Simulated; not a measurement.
# Charge state +1 of Ca_Al in AlN (P6_3mc), part 2 of 2

Aim: the structure, spin and electronic states of Ca_Al in AlN (P6_3mc) with charge +1. The model is a cell of 72 host atoms with 1 Al taken out and 1 Ca put in.

Plane-wave PAW DFT, r2SCAN; relaxation and single points of a defect supercell at fixed charge in a uniform background.

So far. Step 2 (Relaxation, r2SCAN): After 80 cycles the residual stands at 1.1e-4, against 0.0063 at cycle 41 and a least value of 6.4e-5. The cap of 80 cycles in the input ended the loop.

**4. Single point**

Level of this step: plane-wave PAW DFT, r2SCAN; single point of a charged defect supercell on the structure relaxed with r2SCAN; PAW set soft_1.

Defect states can disperse in a cell of this size, so the energy is taken again at a 2×2×2 shifted mesh, on the relaxed structure. This run also reports how far each state near the gap is spread.

The sampling is now a 2×2×2 shifted mesh.

qp1.point/input.yaml

```yaml
crystal:
  checkpoint: "../qp1.relax_smeared.run"
  host: checkpoint
total_charge: 1
basis:
  ecutwfc: 500
  xc_grid: 2
hamiltonian:
  xc: r2scan
  pseudopotentials: { kind: paw, paw: { folder: soft_1 } }
kpoints:
  mp_grid: { grid: [2, 2, 2], shift: [0.5, 0.5, 0.5] }
scf:
  occupations: { method: fermi_dirac, width: 0.01 }
  max_iter: 80
output:
  forces: true
  eigenvalues: true
  charged_corrections:
    epsilon: [4.49, 4.49, 4.72]
    static_epsilon: [8.15, 8.15, 9.65]
    defect_position: [0.444444, 0.555556, 0.499602]
  eigenstates: { localisation: true }
  populations: true
  band_densities: [{ bands: [v1, v1] }, { bands: [c1, c1] }]
  write_density: true
  write_potential: true
  volumetric_format: npy
checkpoint:
  read: "../qp1.relax_smeared.run"
  write: "../qp1.point.run"
  compress: false
  write_wavefunctions: false
  write_every: 100000
```

Run with:

```bash
dft run input.yaml --threads 4 --pin off --max-ram 7536MiB --backend cpu --events-out ev --progress --plain --runs-dir out
```

Numbers of over 12 decimals in the logs are rounded to 6 here.

The program printed:

```text
[...]
crystal.checkpoint: the structure is that of <dir>, a `relax` run, at its step 12: its result, under r2scan at a charge of 1 e; 72 atoms read, 0 with a starting moment; crystal.structure_sha256 for this input is
[...]
Crystal: 72 atoms, lattice volume = 748.907 Å³
Basis set: ecut = 500 eV, 18913 PW (Γ), exchange–correlation on 144×144×150 points (8 copies of the dense FFT grid, shifted against one another)
Bands: 219, of which v1, the nominal top of the filled ones, is band 147 counted from 1 (146 counted from 0)
Symmetry: 1 space group operations
[...]
k-points: 4 of 8 (time reversal used)
[...]
Stability of the state it starts from, as read at its close in the unpolarized treatment: not read negative (Ritz values of 1 − χ₀K, real part plus size of imaginary part, from 1.1 to 42, by its mixing steps under no symmetry)
[...]
SCF iter  15: F=-34709.049753 eV  HF=-34709.049753 eV  |F-HF|=2.49e-8  |Δ(HF+E_count)|=   7.04e-9  Δρ=1.64e-6  dr2=3.07e-8  dr2_τ=5.67e-10  ethr=3.40e-11  ⟨swp⟩=12.8  Hψ=4921  notcnv=0
SCF 1 converged in 15 iterations: F = -34709.049753 eV  dr2 = 3.07e-8
[...]
SCF converged after 15 iterations
Free energy (F): -34709.049753 eV
[...]
Internal energy: -34709.031870 eV  (E = F + TS)
E sigma→0 (E₀):  -34709.040811 eV
Entropy (-TS):   -0.017883 eV (-0.248 meV/atom)
Fermi energy:    7.057186 eV
[...]
--- Forces (eV/Å), atoms counted from 1 ---
  atom   1  Al     0.07199113    -0.01474082    -0.01452093
  atom   2  Al     0.03812802     0.02187724    -0.00006684
  [... 7 atoms left out ...]
  atom  10  Al    -0.05736755     0.02663887    -0.00831002
  atom  11  N      0.08310122    -0.19367819    -0.00542526
  [... 1 atom left out ...]
  atom  13  Al     0.02483250    -0.02497174    -0.02026426
  [... 20 atoms left out ...]
  atom  34  Ca    -0.17269548     0.10979478     0.08710105
  atom  35  N      0.03044609    -0.00767468    -0.09051897
  atom  36  N     -0.04223698     0.02624988     0.00860912
  atom  37  Al     0.06053473    -0.02366813    -0.08185473
  [... 2 atoms left out ...]
  atom  40  N     -0.05973062     0.02826039     0.09968571
  [... 2 atoms left out ...]
  atom  43  N      0.19944782     0.01131959    -0.01356967
  [... 1 atom left out ...]
  atom  45  Al     0.01463158     0.00090921    -0.02554101
  [... 27 atoms left out ...]
  max |Σ_I F_I| component: 3.03e-2 eV/Å
[...]
F Makov-Payne    = n/a  (the rows are of the electrons' constant alone; dft place-levels tells what screens the charge)
[...]
--- Band table (eV) ---
[...]
[... further k-points left out ...]
--- Löwdin populations: 72 sites ---
  site symbol       q [e]
     0     Al      1.8500
     1     Al      1.8868
  [... 7 atoms left out ...]
     9     Al      1.8839
    10      N      6.0366
  [... 1 atom left out ...]
    12     Al      1.8842
  [... 20 atoms left out ...]
    33     Ca      8.1583
    34      N      6.0062
    35      N      6.0396
    36     Al      1.8862
  [... 2 atoms left out ...]
    39      N      6.1060
  [... 2 atoms left out ...]
    42      N      6.0345
  [... 1 atom left out ...]
    44     Al      1.8841
  [... 27 atoms left out ...]
  spilling = 0.008867 (of n_electrons = 294.000000)
--- Band densities, each state counted as filled ---
  window                                       electrons  max residual (eV)  cut levels
  bands: [v1, v1]                               2.000000             4.4e-9           0
  bands: [c1, c1]                               2.000000             2.5e-6           0
```

It took 1.7 min on 4 threads of Intel Xeon Platinum 8259CL at 2.50GHz (Skylake/Cascade Lake), shared host; peak memory 4 GiB; 5.8 min of CPU time.

Under r2SCAN at a 2×2×2 shifted mesh the largest force component on this structure is 0.20 eV/Å, so it isn't at rest in these settings.

From eigenstates.tsv, first k-point; energies on the run's zero. The participation number counts the atoms that a state is spread over, of 72; bands count from 0.

```
spin  band  energy (eV)  occupation  participation  largest share on  share
both   141        6.578        2.00           36.9               N40   0.06
both   142        6.624        2.00           40.8               N31   0.05
both   143        6.686        2.00           40.9               N23   0.04
both   144        6.769        2.00           39.8               N43   0.06
both   145        6.830        2.00           13.9               N11   0.19
both   146        7.045        1.53            7.5               N40   0.33
both   147        7.125        0.00            7.5               N35   0.29
both   148       12.709        0.00           18.0              Ca34   0.19
both   149       12.908        0.00           30.0              Ca34   0.13
both   150       13.050        0.00           29.1              Ca34   0.14
both   151       13.102        0.00           49.3              Ca34   0.08
```

Löwdin populations of the atoms near the centre, and their excess over far atoms of the same element, which can also hold differences between inequivalent host sites (the log counts sites from 0):

```
atom  distance from the centre (Å)  electrons  excess
Ca34                          0.15      8.158       -
 N40                          2.12      6.106   0.050
 N11                          2.20      6.037  -0.020
 N43                          2.21      6.034  -0.022
 N35                          2.27      6.006  -0.050
 N36                          2.99      6.040  -0.017
Al13                          3.12      1.884   0.034
Al45                          3.12      1.884   0.033
```

Valence density in the ac plane at fractional y = 0.556, through the centre, with atoms of Al and N and Ca within 0.45 Å of it. It is the smooth field of the valence electrons, not physical close to the nuclei.

Ten steps, logarithmic in the rise over the least value, from '0' (0.1 e/Å³) to '9' (5.8 e/Å³), each cell a mean:
```
42002344432002444431013444
32112344432112344432123444
22111233321112233321112333
11111122222222222111111222
22333211234544221223332211
35665422346776422346664322
47887532357887532468886422
47887532357886422368886422
35776421135654211256775311
23554210013443100134543211
22222210036775300122222211
31001222258998522221002333
42002333358998523331013444
32112333236886323332123444
22112232213443122221112333
11111122111111111111111222
22332211123433211122332211
35665321246765421245654322
47887532357887432367886422
47887532357887422368886422
36776421235765311357775311
24554210123443211134553211
22222221222222221222222211
31001333331002333320002333
```
Columns run along a (9.3 Å), rows up along c (10.0 Å). Atoms in or near the plane, at fractional coordinates: Al at (0.11, 0.50), N at (0.11, 0.19), Al at (0.11, 0.00), N at (0.11, 0.69), Ca at (0.45, 0.49), N at (0.45, 0.20), Al at (0.45, 0.00), N at (0.45, 0.71), Al at (0.79, 0.50), N at (0.78, 0.19), Al at (0.78, 0.00), N at (0.78, 0.69).

Electrostatic potential energy in the ac plane at fractional y = 0.556, through the centre, with atoms of Al and N and Ca within 0.45 Å of it. With pseudopotentials it is smooth inside the atoms' cores, unlike the true potential.

Ten even steps from '0' (-40 eV) to '9' (11 eV), each cell a mean:
```
86897799977986899878986899
97667899987667999986668999
99889999999889999999889999
99999999999999999999999999
99999988899999988899999988
89778977886347877898689877
86104887883005888872027878
95003899995126999972017999
98547999999889999996469999
98778999999889999998778999
86776899986336899976876899
77997799971002799868996899
76887799961001699977986899
97667999985225899987668999
99989999998778999999899999
99999999999999999999999999
99999988999999988999999988
89878987898568987898789877
86214887884015887883127877
95003899994015998972017999
98447999998668999996358999
98778999998778999998789999
86776899976776899976777999
77998799978997799868996899
```
Columns run along a (9.3 Å; values clipped at the 3rd and 97th percentile), rows up along c (10.0 Å). Atoms in or near the plane, at fractional coordinates: Al at (0.11, 0.50), N at (0.11, 0.19), Al at (0.11, 0.00), N at (0.11, 0.69), Ca at (0.45, 0.49), N at (0.45, 0.20), Al at (0.45, 0.00), N at (0.45, 0.71), Al at (0.79, 0.50), N at (0.78, 0.19), Al at (0.78, 0.00), N at (0.78, 0.69).

From the caveats of place-levels on the r2SCAN run of this state at a 2×2×2 shifted mesh, each cut to its opening words:

- charge +1: it parts from the run at its places by a charge that spreads by about 1.8 Å along one vector (1.4 Å or more is wide), by its potential at epsilon [4.49, 4.49, [...]
- charge +1: its alignment with the host at atomic sites is doubtful: the mean over the far sites moves by -0.0919 eV from their farther parts to their nearer, more than [...]
- charge +1: its displacements don't fall off away from the defect: farther atoms stand 0.017 Å off the host's places

**5. Results**

```
charge                                                                 : +1
total moment                                                           : none, the run has no spin polarisation
energy over the lowest state of this charge, uncorrected               : 0.45 eV
energy gained in the first finished relaxation of this state as set up : 6.04 eV, from the randomly displaced start
largest displacement from the ideal sites                              : 0.38 Å
neighbours of Ca34                                                     : N 2.18, N 2.19, N 2.19, N 2.26, N 2.85, Al 3.04, Al 3.06, Al 3.06 Å
correction by place-levels, image charge and alignment (r2SCAN)        : 0.34 eV
move of Ca34 off its site                                              : 0.15 Å
states at the filling edge                                             : filled in part
```

At charge +1 the cell relaxes by 6.04 eV from its start (a figure that depends in part on that start) in its first finished relaxation; after the last one (r2SCAN) atoms stand up to 0.38 Å from the ideal sites. place-levels (r2SCAN) holds charge +1 at 2 μB (lowest) and 0 μB (0.43 eV over the lowest), and puts (+1/0) at 0.18 eV above the valence top, with a gap of 4.88 eV. Another run of this charge, with another spin or start, lies 0.45 eV lower under r2SCAN at a 2×2×2 shifted mesh, so this is not the ground state. The energy fell by 6.040 eV from the randomly displaced start; against the sites as typed, N35 ends farthest off, by 0.38 Å, once the mean shift is taken out. Under r2SCAN at a 2×2×2 shifted mesh, some levels at the filling edge are filled in part, under a smearing of 0.01 eV. Fixed occupations did not converge here, and a width of 0.01 eV did. Keep in mind: r2SCAN makes the gap too small and tends to spread out bound carriers; force components of up to 0.20 eV/Å remain in a run at the final settings.

[Logs are printed without paths, hosts, clocks, repeated set-up lines and the standing remarks that a program may print on its own settings, such as how far it seeks lower states.]

[Hosts, paths, dates, database ids (printed as entryN), source tags and the programs' standing remarks are cut or masked in the printed files.]

[A defect's name tells the site on which it was built; relaxed atoms can leave that site.]

[For some hosts the program warned that the k-mesh of the response run may be too coarse for force constants and the static dielectric constant; such warnings are not shown here.]
